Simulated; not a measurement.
# Collinear magnetic orders of CaFe2As2

Does CaFe2As2 prefer parallel or opposed moments?

Method: PBEsol; plane-wave spin-polarised DFT, collinear, default PAW files, self-consistent single point.

Experimental background.

For CaFe2As2, orthorhombic, antiferromagnetic (earlier neutron work quoted by the paper), “Low energy spin dynamics in the antiferromagnetic phase of CaFe2As2” (2009, arxiv:0902.4492) quotes earlier work: moment (ordered moment per Fe) about 0.8 μB [Literature neutron value, given elsewhere in the paper as roughly 0.8; measured on …].

Report form: the programs' logs are mostly left out.

In doubt: couplings from runs with rigid moments are approximate, which bears on exchange couplings and what follows from them.

### 1. The starting structure

The structure is orthorhombic, space group Fmmm (No. 69). The conventional cell has a = 5.488 Å, b = 5.495 Å, c = 11.802 Å, α = 90.00°, β = 90.00°, γ = 90.00°. Nearest to Ca lie 8 As at 3.11 Å. Fe has 4 As at 2.45 Å nearest. As has 4 Fe at 2.45 Å and 1 As at 2.92 Å and 4 Ca at 3.11 Å nearest. Farther neighbours are not listed.

### 2. Order 1, typed as ferro ++

The first start has every moment pointing the same way.

input.yaml reads:

```yaml
crystal:
  lattice:
    - [0.0, 2.7476037344, 5.9011939204]
    - [2.7440008356, 0.0, 5.9011939204]
    - [2.7440008356, 2.7476037344, 0.0]
  atoms:
    - { symbol: Ca, position: [0.5, 0.5, 0.5] }
    - { symbol: Fe, position: [0.25, 0.25, 0.25], spin: 2.8 }
    - { symbol: Fe, position: [0.75, 0.75, 0.75], spin: 2.8 }
    - { symbol: As, position: [0.8762355, 0.8762355, 0.1237645] }
    - { symbol: As, position: [0.1237645, 0.1237645, 0.8762355] }
magnetization:
  spin_polarized: true
kpoints:
  mp_grid: { grid: [12, 12, 12] }
hamiltonian:
  xc: pbesol
scf:
  occupations: { method: fermi_dirac, width: 0.1 }
  lower_state_search: "off"
checkpoint:
  write: ground.run
  compress: false
  write_wavefunctions: false
  write_every: 100000
output:
  write_density: true
  write_potential: true
  elf: true
  volumetric_format: npy
```

Launch:

```bash
$ dft run input.yaml --threads 4 --pin off --max-ram 8192MiB --backend cpu --events-out ev --progress --plain --runs-dir out
```

Elapsed: 49 s, on 4 threads of Intel Xeon Platinum 8375C at 2.90GHz (Ice Lake), shared host; peak memory 1.7 GiB.

Site moment by atom:

```
atom  site moment (μB)
 Ca1              0.04
 Fe2              2.32
 Fe3              2.32
 As4             -0.02
 As5             -0.02
```

The run ends ferromagnetic, with moments up to 2.32 μB.

Spin density in the ac plane of the conventional cell at fractional y = 0.000, with atoms of Ca and As within 0.2 Å of it.

Values in units of 1e-2 e/Å³, 24 rows by 15 columns, each cell a mean:
```
-0.1  0.3  0.7  0.8  0.8  0.7  0.7  0.7  0.7  0.8  0.7  0.8  0.8  0.5  0.1
 0.0  0.3  0.6  0.5  0.3  0.1 -0.2 -0.4 -0.3  0.0  0.2  0.4  0.6  0.5  0.1
 0.1  0.1 -0.1 -0.3 -0.3 -0.4 -0.6 -0.8 -0.7 -0.5 -0.3 -0.2 -0.2  0.0  0.2
-0.6 -1.0 -1.3 -1.0 -0.6 -0.5 -0.7 -0.9 -0.8 -0.6 -0.5 -0.8 -1.2 -1.2 -0.7
-2.0 -1.9 -1.5 -1.0 -0.5 -0.4 -0.7 -1.0 -0.9 -0.5 -0.4 -0.8 -1.3 -1.7 -2.0
-1.7 -1.3 -0.8 -0.7 -0.6 -0.5 -0.9 -1.3 -1.1 -0.6 -0.5 -0.7 -0.7 -1.0 -1.6
-1.2 -0.8 -0.4 -0.5 -0.8 -1.1 -1.6 -2.0 -1.8 -1.3 -0.9 -0.7 -0.4 -0.6 -1.0
-1.0 -0.7 -0.4 -0.5 -1.1 -1.6 -1.8 -1.6 -1.7 -1.8 -1.4 -0.8 -0.4 -0.6 -0.9
-0.9 -0.7 -0.5 -0.5 -0.8 -0.9 -0.5 -0.2 -0.3 -0.8 -0.9 -0.6 -0.5 -0.6 -0.8
-0.7 -0.5 -0.2 -0.1  0.0  0.2  0.3  0.2  0.2  0.3  0.1  0.0 -0.2 -0.4 -0.6
 0.0  0.1  0.3  0.5  0.7  0.7  0.3 -0.1  0.1  0.5  0.7  0.6  0.4  0.2  0.0
 0.9  0.9  0.9  0.8  0.9  0.7  0.3  0.0  0.1  0.6  0.8  0.9  0.8  0.9  0.9
 0.7  0.7  0.7  0.8  0.8  0.7  0.3 -0.1  0.1  0.6  0.8  0.8  0.7  0.8  0.7
-0.4 -0.2  0.1  0.3  0.5  0.6  0.3  0.0  0.1  0.5  0.6  0.4  0.2 -0.1 -0.3
-0.8 -0.6 -0.4 -0.3 -0.2 -0.1  0.1  0.1  0.2  0.0 -0.2 -0.3 -0.3 -0.5 -0.7
-0.9 -0.7 -0.5 -0.6 -1.0 -1.3 -0.9 -0.5 -0.7 -1.2 -1.2 -0.7 -0.5 -0.6 -0.8
-1.0 -0.7 -0.4 -0.5 -1.0 -1.5 -1.9 -2.0 -2.0 -1.7 -1.3 -0.7 -0.4 -0.5 -0.9
-1.3 -0.9 -0.5 -0.6 -0.7 -0.8 -1.3 -1.7 -1.5 -1.0 -0.7 -0.7 -0.5 -0.7 -1.2
-1.9 -1.5 -1.1 -0.8 -0.5 -0.4 -0.8 -1.2 -1.0 -0.5 -0.4 -0.7 -0.9 -1.3 -1.8
-1.7 -1.8 -1.6 -1.1 -0.5 -0.4 -0.7 -1.0 -0.9 -0.5 -0.4 -0.8 -1.4 -1.8 -1.7
-0.2 -0.5 -0.9 -0.8 -0.5 -0.5 -0.7 -0.9 -0.8 -0.6 -0.5 -0.6 -0.9 -0.7 -0.3
 0.2  0.3  0.2  0.0 -0.1 -0.2 -0.5 -0.7 -0.6 -0.4 -0.2  0.0  0.1  0.3  0.2
-0.1  0.3  0.7  0.6  0.5  0.3  0.1  0.0  0.0  0.2  0.4  0.6  0.7  0.5  0.1
 0.0  0.3  0.7  0.9  0.8  0.9  0.9  0.9  0.9  0.9  0.8  0.9  0.8  0.5  0.1
```
Columns run along a (5.5 Å), rows up along c (11.8 Å), edges of the conventional cell, whose origin can differ from the input's. Atoms in or near the plane, at fractional coordinates: Ca at (0.50, 0.00), Ca at (0.00, 0.50), As at (0.50, 0.38), As at (0.00, 0.88), As at (0.00, 0.12), As at (0.50, 0.62).

Valence density in the ac plane of the conventional cell at fractional y = 0.000, with atoms of Ca and As within 0.2 Å of it. It is the smooth field of the valence electrons, not physical close to the nuclei.

Values in e/Å³, 24 rows by 15 columns, each cell a mean:
```
 0  0  0  0  0  1  3  5  4  2  0  0  0  0  0
 3  1  0  0  0  0  1  1  1  0  0  0  0  1  2
23  7  1  0  0  0  0  0  0  0  0  0  1  3 16
14  4  1  0  0  0  0  0  0  0  0  0  0  2 10
 1  1  0  0  0  0  0  0  0  0  0  0  0  1  1
 0  0  0  0  0  0  0  0  0  0  0  0  0  0  0
 0  0  0  0  0  0  0  0  0  0  0  0  0  0  0
 0  0  0  0  0  1  1  3  2  1  0  0  0  0  0
 0  0  0  0  0  1  7 22 14  2  0  0  0  0  0
 0  0  0  0  0  1  5 16 10  2  0  0  0  0  0
 2  1  0  0  0  0  1  1  1  0  0  0  0  1  2
 6  4  1  0  0  0  0  0  0  0  0  0  0  2  5
 5  3  1  0  0  0  0  0  0  0  0  0  0  2  4
 1  1  0  0  0  0  1  3  2  1  0  0  0  0  1
 0  0  0  0  0  1  8 23 15  3  0  0  0  0  0
 0  0  0  0  0  1  5 14  9  2  0  0  0  0  0
 0  0  0  0  0  0  1  1  1  1  0  0  0  0  0
 0  0  0  0  0  0  0  0  0  0  0  0  0  0  0
 0  0  0  0  0  0  0  0  0  0  0  0  0  0  0
 3  1  0  0  0  0  0  0  0  0  0  0  0  1  2
21  7  1  0  0  0  0  0  0  0  0  0  1  3 15
15  5  1  0  0  0  0  0  0  0  0  0  0  2 11
 1  1  0  0  0  0  1  2  2  1  0  0  0  0  1
 0  0  0  0  0  1  4  6  5  2  0  0  0  0  0
```
Columns run along a (5.5 Å), rows up along c (11.8 Å), edges of the conventional cell, whose origin can differ from the input's. Atoms in or near the plane, at fractional coordinates: Ca at (0.50, 0.00), Ca at (0.00, 0.50), As at (0.50, 0.38), As at (0.00, 0.88), As at (0.00, 0.12), As at (0.50, 0.62).

ELF in the ac plane of the conventional cell at fractional y = 0.000, with atoms of Ca and As within 0.2 Å of it. It is the smooth field of the valence electrons, not physical close to the nuclei.

Ten even steps from '_' (0.07) to '@' (0.84), each cell a mean:
```
++++==::__**@@@@@@%%::__--++++
++**##++....++##**::__--####**
::==####--__________::**##**::
::==##**==::..____..--++##**--
++****==--::::..::::--==++**++
====------::::----::------====
::::::----==++++++====--::::::
....::--++****==++****==--::..
____..==####--..::**##**--..__
..____--####++::--**##++..__..
@@##::__==####****##**::__++%%
@@@@**__..--========::__--@@@@
@@@@++__::==++++++++--__::%%@@
##==....**##**++**####--__--**
______==####==::::**##++..____
__..::==**##==::--**##++--..__
..::::--==****++++**++==::::::
----::------========----::::--
++++==----::::::::::::--====++
==++**++--::......::--==****++
..==####==..______..--**##++::
::++####--____....__..++##**--
**####==__::##@@%%++__::**##**
====--..__##@@@@@@@@--__::====
```
Columns run along a (5.5 Å), rows up along c (11.8 Å), edges of the conventional cell, whose origin can differ from the input's. Atoms in or near the plane, at fractional coordinates: Ca at (0.50, 0.00), Ca at (0.00, 0.50), As at (0.50, 0.38), As at (0.00, 0.88), As at (0.00, 0.12), As at (0.50, 0.62).

### 3. Start 2: antiferro +−

Now an order with opposed moments, at the same cutoff and smearing.

input.yaml, the sections that differ from step 2:

```yaml
crystal:
  lattice:
    - [0.0, 2.7476037344, 5.9011939204]
    - [2.7440008356, 0.0, 5.9011939204]
    - [2.7440008356, 2.7476037344, 0.0]
  atoms:
    - { symbol: Ca, position: [0.5, 0.5, 0.5] }
    - { symbol: Fe, position: [0.25, 0.25, 0.25], spin: 2.8 }
    - { symbol: Fe, position: [0.75, 0.75, 0.75], spin: -2.8 }
    - { symbol: As, position: [0.8762355, 0.8762355, 0.1237645] }
    - { symbol: As, position: [0.1237645, 0.1237645, 0.8762355] }
# magnetization, kpoints, hamiltonian, scf, checkpoint: as in step 2
# output: removed
```

The job ended after 97 s (4 threads; peak memory 1.8 GiB).

Site moment by atom:

```
atom  site moment (μB)
 Ca1              0.00
 Fe2              1.97
 Fe3             -1.97
 As4              0.00
 As5              0.00
```

The run ends antiferromagnetic, with moments up to 1.97 μB, 9.20 meV an atom above the first run in free energy.

### 4. Start 3: antiferro q=(1/2,1/2,0) +−−+

Wavevectors q are in fractions of the reciprocal vectors of the first cell as typed.

This order needs a doubled cell of 10 atoms.

input.yaml, the sections that differ from step 3:

```yaml
crystal:
  lattice:
    - [0.0, 5.4952074688, 11.8023878408]
    - [2.7440008356, 2.7476037344, 11.8023878408]
    - [2.7440008356, 2.7476037344, 0.0]
  atoms:
    - { symbol: Ca, position: [0.0, 0.5, 0.5] }
    - { symbol: Ca, position: [0.5, 0.5, 0.5] }
    - { symbol: Fe, position: [0.0, 0.25, 0.25], spin: 2.8 }
    - { symbol: Fe, position: [0.5, 0.25, 0.25], spin: -2.8 }
    - { symbol: Fe, position: [0.0, 0.75, 0.75], spin: -2.8 }
    - { symbol: Fe, position: [0.5, 0.75, 0.75], spin: 2.8 }
    - { symbol: As, position: [0.0, 0.8762355, 0.1237645] }
    - { symbol: As, position: [0.5, 0.8762355, 0.1237645] }
    - { symbol: As, position: [0.0, 0.1237645, 0.8762355] }
    - { symbol: As, position: [0.5, 0.1237645, 0.8762355] }
kpoints:
  mp_grid: { grid: [6, 12, 12] }
# magnetization, hamiltonian, scf, checkpoint: as in step 3
```

Wall time 70 s (4 threads); peak memory 3 GiB.

Site moment by atom:

```csv
atom,site moment (μB)
Ca1,0.00
Ca2,0.00
Fe3,2.22
Fe4,-2.22
Fe5,-2.22
Fe6,2.22
As7,0.03
As8,-0.03
As9,-0.03
As10,0.03
```

The run ends antiferromagnetic, with moments up to 2.22 μB, 11.4 meV an atom above the first run in free energy.

### 5. Start 4: antiferro q=(0,0,1/2) +−+−

The density is converged from the given moments; the state reached depends on that start.

This order needs a doubled cell of 10 atoms.

This run holds the same structure in another cell (a 13.019 → 6.509 Å, b 12.425 → 6.508 Å, c 3.883 → 7.766 Å, α 71.8 → 72.7°, γ 17.4 → 34.7°).

input.yaml, the sections that differ from step 4:

```yaml
crystal:
  lattice:
    - [0.0, 2.7476037344, 5.9011939204]
    - [2.7440008356, 0.0, 5.9011939204]
    - [5.4880016712, 5.4952074688, 0.0]
  atoms:
    - { symbol: Ca, position: [0.5, 0.5, 0.25] }
    - { symbol: Ca, position: [0.5, 0.5, 0.75] }
    - { symbol: Fe, position: [0.25, 0.25, 0.125], spin: 2.8 }
    - { symbol: Fe, position: [0.25, 0.25, 0.625], spin: -2.8 }
    - { symbol: Fe, position: [0.75, 0.75, 0.375], spin: 2.8 }
    - { symbol: Fe, position: [0.75, 0.75, 0.875], spin: -2.8 }
    - { symbol: As, position: [0.8762355, 0.8762355, 0.06188225] }
    - { symbol: As, position: [0.8762355, 0.8762355, 0.56188225] }
    - { symbol: As, position: [0.1237645, 0.1237645, 0.43811775] }
    - { symbol: As, position: [0.1237645, 0.1237645, 0.93811775] }
kpoints:
  mp_grid: { grid: [12, 12, 6] }
# magnetization, hamiltonian, scf, checkpoint: as in step 4
```

The job ended after 2.9 min (4 threads; peak memory 6.3 GiB).

The run ends antiferromagnetic, with moments up to 2.05 μB, 7.74 meV an atom below the first run in free energy.

### 6. Start 5: antiferro q=(1/2,0,1/2) +−−+

This order needs a doubled cell of 10 atoms.

This run holds the same structure in another cell (a 6.509 → 13.019 Å, c 7.766 → 8.518 Å, α 72.7 → 40.2°, β 72.6 → 25.8°).

input.yaml, the sections that differ from step 5:

```yaml
crystal:
  lattice:
    - [0.0, 5.4952074688, 11.8023878408]
    - [2.7440008356, 0.0, 5.9011939204]
    - [2.7440008356, 5.4952074688, 5.9011939204]
  atoms:
    - { symbol: Ca, position: [0.0, 0.5, 0.5] }
    - { symbol: Ca, position: [0.5, 0.5, 0.5] }
    - { symbol: Fe, position: [0.0, 0.25, 0.25], spin: 2.8 }
    - { symbol: Fe, position: [0.5, 0.25, 0.25], spin: -2.8 }
    - { symbol: Fe, position: [0.0, 0.75, 0.75], spin: -2.8 }
    - { symbol: Fe, position: [0.5, 0.75, 0.75], spin: 2.8 }
    - { symbol: As, position: [0.3762355, 0.8762355, 0.1237645] }
    - { symbol: As, position: [0.8762355, 0.8762355, 0.1237645] }
    - { symbol: As, position: [0.6237645, 0.1237645, 0.8762355] }
    - { symbol: As, position: [0.1237645, 0.1237645, 0.8762355] }
kpoints:
  mp_grid: { grid: [6, 12, 12] }
# magnetization, hamiltonian, scf, checkpoint: as in step 5
```

Wall time 48 s (4 threads); peak memory 2.9 GiB; 3.1 min of CPU time.

The run ends antiferromagnetic, with moments up to 2.11 μB, 22.4 meV an atom below the first run in free energy.

### 7. Ranking

Lowest of the starts tried; no proof of the ground state. Ranking, by row:

| typed order | final state | order kept | energy over the lowest (meV an atom) | energy (meV a magnetic atom) | largest moment (μB) | net moment (μB a cell) | atoms |
| --- | --- | --- | --- | --- | --- | --- | --- |
| antiferro q=(1/2,0,1/2) +--+ | antiferromagnetic | yes | 0 | 0 | 2.114 | 0 | 10 |
| antiferro q=(0,0,1/2) +-+- | antiferromagnetic | yes | 14.67 | 36.67 | 2.051 | 0 | 10 |
| ferro ++ | ferromagnetic | yes | 22.4 | 56.01 | 2.32 | 4.784 | 5 |
| antiferro +- | antiferromagnetic | yes | 31.6 | 79 | 1.97 | 0 | 5 |
| antiferro q=(1/2,1/2,0) +--+ | antiferromagnetic | yes | 33.79 | 84.47 | 2.216 | 0 | 10 |

### 8. Check by the couplings

Couplings from a run on the lowest state (rigid moments), for some of the shells:

```csv
pair,distance (Å),mean J (meV),range within the shell (meV)
Fe–Fe,2.74,-0.924,20
Fe–Fe,3.88,-9.28,0
Fe–Fe,5.49,-3.74,2.0
Fe–Fe,5.90,-3.99,0
Fe–Fe,6.14,0.741,1.5
Fe–Fe,6.51,0.349,0.93
Fe–Fe,7.06,0.400,0.42
Fe–Fe,7.77,0.122,0
```

With E = −Σ J e·e over ordered pairs, summed pair by pair out to 9.90 Å, the orders cost (meV a magnetic atom):

| typed order | self-consistent | from the couplings |
| --- | --- | --- |
| antiferro q=(1/2,0,1/2) +--+ | 0.0 | 0.0 |
| antiferro q=(0,0,1/2) +-+- | 36.7 | 40.1 |
| ferro ++ | 56.0 | 104.3 |
| antiferro +- | 79.0 | 96.6 |
| antiferro q=(1/2,1/2,0) +--+ | 84.5 | 99.7 |

### 9. Summary of results

```yaml
lowest_state_found: antiferromagnetic (typed antiferro q=(1/2,0,1/2) +−−+)
largest_site_moment_in_that_state: 2.11 μB
net_moment_a_cell_in_that_state: 0 μB
next_state: antiferromagnetic, 36.7 meV a magnetic atom higher
```

What this shows: Of the runs that finished, the antiferromagnetic state from the start «antiferro q=(1/2,0,1/2) +−−+» lies lowest, with moments up to 2.11 μB, 37 meV a magnetic atom below the next, another antiferromagnetic state. A coupling run on the lowest state with moments reads a negative rotation (-113 meV a cell at q = (0.00, -0.50, -0.50) of its cell, a point of a coarse mesh), so another order, collinear or not, may lie lower; for orders in the ranking the self-consistent energies outweigh this reading. The couplings rank the orders otherwise than the self-consistent runs; why was not tested. These are free energies at a smearing of 0.1 eV.

What this leaves open: Only free energies at a smearing of 0.1 eV are compared; with states at the Fermi level the differences shift at zero width. Only the starts of this study were tried; further patterns, canted and longer-period orders are not in the ranking. Computed site moments are spin alone, inside a sphere; measured ones hold the orbital part as well. The cell is a computed entry of a database, at its computed volume; whether it is the phase that this substance takes at low temperature was not checked, so the results belong to this structure alone. The program's own search for lower states was off in the run that this rests on.

Computed beside measured:

| quantity | measured | PBEsol |
| --- | --- | --- |
| moment (Fe) (μB) | 0.8 | 2.11 (+164.2 %) |

Measured values from arxiv:0902.4492 (2009).

**Verdict.** The moment is off by +164.2 %. No cell relaxation is part of this session.

[Logs and program files are shortened in this print: banners, set-up blocks, solver, clock and traceback lines can be left out without a mark of their own.]

[Logs are printed without paths, hosts, clocks, repeated set-up lines and the standing remarks that a program may print on its own settings, such as how far it seeks lower states.]

[Hosts, paths, dates, database ids (printed as entryN), source tags and the programs' standing remarks are cut or masked in the printed files.]

[Where a cell is said to come from a database of computed structures, the database is the Materials Project.]
